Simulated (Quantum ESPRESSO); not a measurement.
**Carriers in CaC2**

Aim: where do the bands of CaC2 have their extrema, how heavy are electrons and holes, and what Seebeck coefficient follows?

Main program and level: Quantum ESPRESSO 7.5; DFT LDA, scalar-relativistic, plane waves, PseudoDojo norm-conserving pseudopotentials.

### Step 1. Set-up

The structure is trigonal, space group R-3m (No. 166). The conventional cell has a = 3.889 Å, b = 3.889 Å, c = 11.862 Å, α = 90.00°, β = 90.00°, γ = 120.00°. Ca has 6 C at 2.62 Å nearest. C has 1 C at 1.26 Å and 3 Ca at 2.62 Å nearest. Farther neighbours are not listed.

### Step 2. A first look on a coarse mesh

A cheap first run: it tells metal from semiconductor and sets the mesh and the occupations of what follows.

The input, probe.in:

```
&control
   calculation = 'scf'
   prefix = 'x'
   outdir = './tmp'
   pseudo_dir = './pseudo'
   tprnfor = .true.
   tstress = .true.
   verbosity = 'high'
/
&system
   ibrav = 0
   nat = 3
   ntyp = 2
   ecutwfc = 82.0
   occupations = 'smearing'
   smearing = 'gaussian'
   degauss = 0.01
/
&electrons
   conv_thr = 1.0d-07
   mixing_beta = 0.7
   electron_maxstep = 100
/
ATOMIC_SPECIES
 Ca     40.0780  Ca.upf
 C      12.0110  C.upf
CELL_PARAMETERS angstrom
     1.944397973    1.122598693    3.953875000
    -1.944397973    1.122598693    3.953875000
     0.000000000   -2.245197386    3.953875000
ATOMIC_POSITIONS crystal
 Ca     0.000000000   0.000000000   0.000000000
 C      0.552915000   0.552915000   0.552915000
 C      0.447085000   0.447085000   0.447085000
K_POINTS automatic
 6 6 6 0 0 0
```

Run with:

```console
> OMP_NUM_THREADS=1 mpirun -n 4 pw.x -nk 4 -in probe.in > probe.out
```

What it wrote:

```text
Program PWSCF v.7.5

     This program is part of the open-source Quantum ESPRESSO suite
     for quantum simulation of materials; please cite
         "P. Giannozzi et al., J. Phys.:Condens. Matter 21 395502 (2009);
         "P. Giannozzi et al., J. Phys.:Condens. Matter 29 465901 (2017);
         "P. Giannozzi et al., J. Chem. Phys. 152 154105 (2020);
     in publications or presentations arising from this work. More details at

     Message from routine setup:
     using ibrav=0 with symmetry is DISCOURAGED, use correct ibrav instead

     G-vector sticks info
     --------------------
     sticks:   dense  smooth     PW     G-vecs:    dense   smooth      PW
     Sum        1485    1485    451                35047    35047    5771

     Using Slab Decomposition

     bravais-lattice index     =            0
     lattice parameter (alat)  =       8.5923  a.u.
     unit-cell volume          =     349.4463 (a.u.)^3
     number of atoms/cell      =            3
     number of atomic types    =            2
     number of electrons       =        18.00
     number of Kohn-Sham states=           13
     kinetic-energy cutoff     =      82.0000  Ry
     charge density cutoff     =     328.0000  Ry
     scf convergence threshold =      1.0E-07
     mixing beta               =       0.7000
     number of iterations used =            8  plain     mixing
     Exchange-correlation= SLA  PW   NOGX NOGC
                           (   1   4   0   0   0   0   0)

     celldm(1)=   8.592342  celldm(2)=   0.000000  celldm(3)=   0.000000
     celldm(4)=   0.000000  celldm(5)=   0.000000  celldm(6)=   0.000000

     crystal axes: (cart. coord. in units of alat)
               a(1) = (   0.427634   0.246895   0.869581 )
               a(2) = (  -0.427634   0.246895   0.869581 )
               a(3) = (   0.000000  -0.493790   0.869581 )

     reciprocal axes: (cart. coord. in units 2 pi/alat)
               b(1) = (  1.169223  0.675051  0.383326 )
               b(2) = ( -1.169223  0.675051  0.383326 )
               b(3) = (  0.000000 -1.350103  0.383326 )

     PseudoPot. # 1 for Ca read from file:
     ./pseudo/Ca.upf
     Pseudo is Norm-conserving + core correction, Zval = 10.0
     Using radial grid of 1724 points,  6 beta functions with:
                l(1) =   0
                l(2) =   0
                l(3) =   1
                l(4) =   1
                l(5) =   2
                l(6) =   2

     PseudoPot. # 2 for C  read from file:
     ./pseudo/C.upf
     Pseudo is Norm-conserving + core correction, Zval =  4.0
     Using radial grid of 1234 points,  4 beta functions with:
                l(1) =   0
                l(2) =   0
                l(3) =   1
                l(4) =   1

     atomic species   valence    mass     pseudopotential
     Ca               10.00    40.07800     Ca( 1.00)
     C                 4.00    12.01100     C ( 1.00)

     12 Sym. Ops., with inversion, found

                                    s                        frac. trans.

      isym =  1     identity

 cryst.   s( 1) = (     1          0          0      )
                  (     0          1          0      )
                  (     0          0          1      )

 cart.    s( 1) = (  1.0000000  0.0000000 -0.0000000 )
                  ( -0.0000000  1.0000000 -0.0000000 )
                  (  0.0000000  0.0000000  1.0000000 )

      isym =  2     180 deg rotation - cart. axis [1,0,0]

 cryst.   s( 2) = (     0         -1          0      )
                  (    -1          0          0      )
                  (     0          0         -1      )

 cart.    s( 2) = (  1.0000000 -0.0000000  0.0000000 )
                  ( -0.0000000 -1.0000000  0.0000000 )
                  (  0.0000000 -0.0000000 -1.0000000 )

      isym =  3     120 deg rotation - cryst. axis [0,0,1]

 cryst.   s( 3) = (     0          1          0      )
                  (     0          0          1      )
                  (     1          0          0      )

 cart.    s( 3) = ( -0.5000000 -0.8660254 -0.0000000 )
                  (  0.8660254 -0.5000000 -0.0000000 )
                  (  0.0000000 -0.0000000  1.0000000 )

      isym =  4     120 deg rotation - cryst. axis [0,0,-1]

 cryst.   s( 4) = (     0          0          1      )
                  (     1          0          0      )
                  (     0          1          0      )

 cart.    s( 4) = ( -0.5000000  0.8660254 -0.0000000 )
                  ( -0.8660254 -0.5000000 -0.0000000 )
                  ( -0.0000000 -0.0000000  1.0000000 )

      isym =  5     180 deg rotation - cryst. axis [0,1,0]

 cryst.   s( 5) = (    -1          0          0      )
[...]
cart.    s( 5) = ( -0.5000000 -0.8660254  0.0000000 )
[...]
isym =  6     180 deg rotation - cryst. axis [1,1,0]

 cryst.   s( 6) = (     0          0         -1      )
[...]
cart.    s( 6) = ( -0.5000000  0.8660254  0.0000000 )
[...]
isym =  7     inversion

 cryst.   s( 7) = (    -1          0          0      )
[...]
cart.    s( 7) = ( -1.0000000 -0.0000000  0.0000000 )
[...]
isym =  8     inv. 180 deg rotation - cart. axis [1,0,0]

 cryst.   s( 8) = (     0          1          0      )
[...]
cart.    s( 8) = ( -1.0000000  0.0000000 -0.0000000 )
[...]
isym =  9     inv. 120 deg rotation - cryst. axis [0,0,1]

 cryst.   s( 9) = (     0         -1          0      )
[...]
cart.    s( 9) = (  0.5000000  0.8660254  0.0000000 )
[...]
isym = 10     inv. 120 deg rotation - cryst. axis [0,0,-1]

 cryst.   s(10) = (     0          0         -1      )
[...]
cart.    s(10) = (  0.5000000 -0.8660254  0.0000000 )
[...]
isym = 11     inv. 180 deg rotation - cryst. axis [0,1,0]

 cryst.   s(11) = (     1          0          0      )
                  (     0          0          1      )
                  (     0          1          0      )

 cart.    s(11) = (  0.5000000  0.8660254 -0.0000000 )
                  (  0.8660254 -0.5000000 -0.0000000 )
                  (  0.0000000 -0.0000000  1.0000000 )

      isym = 12     inv. 180 deg rotation - cryst. axis [1,1,0]

 cryst.   s(12) = (     0          0          1      )
                  (     0          1          0      )
                  (     1          0          0      )

 cart.    s(12) = (  0.5000000 -0.8660254 -0.0000000 )
                  ( -0.8660254 -0.5000000 -0.0000000 )
[...]
k = 0.0000 0.9001-0.0639 (  4378 PWs)   bands (ev):

[...]
occupation numbers
[...]
k = 0.0000 0.6751-0.0000 (  4385 PWs)   bands (ev):

[...]
k = 0.0000 0.4500 0.0639 (  4378 PWs)   bands (ev):

[...]
k =-0.1949-0.1125 0.3194 (  4389 PWs)   bands (ev):

[...]
k =-0.1949 1.0126 0.0000 (  4377 PWs)   bands (ev):

[...]
k =-0.1949 0.7876 0.0639 (  4368 PWs)   bands (ev):

[...]
k =-0.1949 0.5625 0.1278 (  4378 PWs)   bands (ev):

[...]
k = 0.7795 0.4500-0.3194 (  4383 PWs)   bands (ev):

[...]
k = 0.7795 0.2250-0.2556 (  4376 PWs)   bands (ev):

[...]
k = 0.7795-0.0000-0.1917 (  4382 PWs)   bands (ev):

[...]
occupation numbers
[...]
k = 0.5846 0.3375-0.1917 (  4364 PWs)   bands (ev):

[...]
occupation numbers
[...]
k = 0.0000 0.0000 0.3833 (  4363 PWs)   bands (ev):

[...]
occupation numbers
[...]
k = 0.0000 1.1251 0.0639 (  4379 PWs)   bands (ev):

[...]
occupation numbers
[...]
k = 0.0000 0.9001 0.1278 (  4373 PWs)   bands (ev):

   -34.7368 -16.0647 -16.0340 -15.9423  -8.0719  -0.1643   1.7202   2.4957
     3.3294   7.6371   8.8784   9.1651   9.9718

     occupation numbers
     1.0000   1.0000   1.0000   1.0000   1.0000   1.0000   1.0000   1.0000
     1.0000   0.0000   0.0000   0.0000   0.0000

          k = 0.9744 0.5625-0.2556 (  4384 PWs)   bands (ev):

   -34.7426 -16.0917 -15.9551 -15.9261  -8.1178  -0.7474   2.2470   2.5333
     3.7259   8.4677   9.2932   9.5769   9.9462

     occupation numbers
     1.0000   1.0000   1.0000   1.0000   1.0000   1.0000   1.0000   1.0000
     1.0000   0.0000   0.0000   0.0000   0.0000

          k = 0.9744 0.3375-0.1917 (  4390 PWs)   bands (ev):

   -34.7382 -16.0724 -16.0060 -15.9472  -8.0868  -0.3286   1.9691   2.4027
     3.4683   7.9936   8.3630   9.3987  10.1245

     occupation numbers
     1.0000   1.0000   1.0000   1.0000   1.0000   1.0000   1.0000   1.0000
     1.0000   0.0000   0.0000   0.0000   0.0000

          k = 0.0000 0.0000-0.5750 (  4366 PWs)   bands (ev):

   -34.7454 -16.1065 -15.9165 -15.9165  -8.1228  -1.0540   2.4903   2.4903
     3.9855   9.5214   9.5958  10.4355  10.4356

     occupation numbers
     1.0000   1.0000   1.0000   1.0000   1.0000   1.0000   1.0000   1.0000
     1.0000   0.0000   0.0000   0.0000   0.0000

     the Fermi energy is     4.6208 ev

!    total energy              =    -101.44317394 Ry
     estimated scf accuracy    <       0.00000006 Ry
     smearing contrib. (-TS)   =      -0.00000000 Ry
     internal energy E=F+TS    =    -101.44317394 Ry

     The total energy is F=E-TS. E is the sum of the following terms:
     one-electron contribution =     -34.30320461 Ry
     hartree contribution      =      22.46601916 Ry
     xc contribution           =     -22.81873059 Ry
     ewald contribution        =     -66.78725790 Ry

     convergence has been achieved in   7 iterations

     Forces acting on atoms (cartesian axes, Ry/au):

     atom    1 type  1   force =    -0.00000000   -0.00000000    0.00000000
     atom    2 type  2   force =     0.00000000    0.00000000   -0.00764560
     atom    3 type  2   force =    -0.00000000    0.00000000    0.00764560
     The non-local contrib.  to forces
     atom    1 type  1   force =     0.00000000   -0.00000000   -0.00000000
     atom    2 type  2   force =     0.00000000   -0.00000000   -0.34602045
     atom    3 type  2   force =    -0.00000000    0.00000000    0.34602045
     The ionic contribution  to forces
     atom    1 type  1   force =     0.00000000   -0.00000000   -0.00000000
     atom    2 type  2   force =    -0.00000000   -0.00000000    3.34726714
     atom    3 type  2   force =     0.00000000    0.00000000   -3.34726714
     The local contribution  to forces
     atom    1 type  1   force =    -0.00000000   -0.00000000    0.00000000
     atom    2 type  2   force =     0.00000000    0.00000000   -2.98089336
     atom    3 type  2   force =    -0.00000000   -0.00000000    2.98089336
     The core correction contribution to forces
     atom    1 type  1   force =     0.00000000   -0.00000000   -0.00000000
     atom    2 type  2   force =    -0.00000000   -0.00000000   -0.02796784
     atom    3 type  2   force =     0.00000000    0.00000000    0.02796784
     The Hubbard contrib.    to forces
     atom    1 type  1   force =     0.00000000    0.00000000    0.00000000
     atom    2 type  2   force =     0.00000000    0.00000000    0.00000000
     atom    3 type  2   force =     0.00000000    0.00000000    0.00000000
     The SCF correction term to forces
     atom    1 type  1   force =    -0.00000000    0.00000000   -0.00000000
     atom    2 type  2   force =    -0.00000000    0.00000000   -0.00003109
     atom    3 type  2   force =     0.00000000   -0.00000000    0.00003109

     Total force =     0.010813     Total SCF correction =     0.000044

     Computing stress (Cartesian axis) and pressure

          total   stress  (Ry/bohr**3)                   (kbar)     P=      -51.66
  -0.00033467   0.00000000  -0.00000000          -49.23        0.00       -0.00
  -0.00000000  -0.00033467   0.00000000           -0.00      -49.23        0.00
  -0.00000000   0.00000000  -0.00038410           -0.00        0.00      -56.50

     kinetic stress (kbar)  11907.50     -0.00     -0.00
                               -0.00  11907.50      0.00
                               -0.00     -0.00  11839.30

     local   stress (kbar)  -4878.87      0.00      0.00
                                0.00  -4878.87      0.00
                                0.00      0.00  -8392.60

     nonloc. stress (kbar)   3077.60      0.00     -0.00
                               -0.00   3077.60      0.00
                                0.00      0.00   2834.22

     hartree stress (kbar)   3014.72      0.00     -0.00
                                0.00   3014.72      0.00
                               -0.00      0.00   3427.98

     exc-cor stress (kbar)    -35.59      0.00      0.00
                                0.00    -35.59      0.00
                                0.00      0.00    -35.59

     corecor stress (kbar)  -2618.09     -0.00     -0.00
                               -0.00  -2618.09     -0.00
                               -0.00     -0.00  -2647.65

     ewald   stress (kbar) -10516.50     -0.00     -0.00
                               -0.00 -10516.50      0.00
                               -0.00      0.00  -7082.18

     hubbard stress (kbar)      0.00      0.00      0.00
                                0.00      0.00      0.00
                                0.00      0.00      0.00

     DFT-D   stress (kbar)      0.00      0.00      0.00
[...]
XDM     stress (kbar)      0.00      0.00      0.00
[...]
dft-nl  stress (kbar)      0.00      0.00      0.00
                                0.00      0.00      0.00
                                0.00      0.00      0.00

     TS-vdW  stress (kbar)      0.00      0.00      0.00
                                0.00      0.00      0.00
                                0.00      0.00      0.00

     MDB     stress (kbar)      0.00      0.00      0.00
                                0.00      0.00      0.00
                                0.00      0.00      0.00

     3D-RISM stress (kbar)      0.00      0.00      0.00
                                0.00      0.00      0.00
                                0.00      0.00      0.00

     Writing all to output data dir ./tmp/x.save/ :
     XML data file, charge density, pseudopotentials, collected wavefunctions

   JOB DONE.
```

Wall time 12 s (4 MPI ranks of Arm Neoverse V1, shared host); peak memory 0.08 GiB.

This step gave:

- free energy: -1380.2047 eV
- energy per atom: -460.0682 eV
- volume per atom: 17.26 Å³
- pressure: -5.165 GPa
- gap on the ground-state mesh: 2.538 eV

Force by atom:

```csv
atom,x (eV/Å),y (eV/Å),z (eV/Å),size
Ca1,0.000,0.000,0.000,0.000
C2,0.000,0.000,-0.197,0.197
C3,0.000,0.000,0.197,0.197
```

The cell starts stretched (-5.2 GPa), and the mesh shows a gap of 2.54 eV.

(Continued in part 2 of 5.)

[Launcher and loader lines and one remark on files are left out of these logs.]

[Logs are printed without paths, hosts, clocks, repeated set-up lines and the standing remarks that a program may print on its own settings, such as how far it seeks lower states.]

[Hosts, paths, dates, database ids (printed as entryN), source tags and the programs' standing remarks are cut or masked in the printed files.]
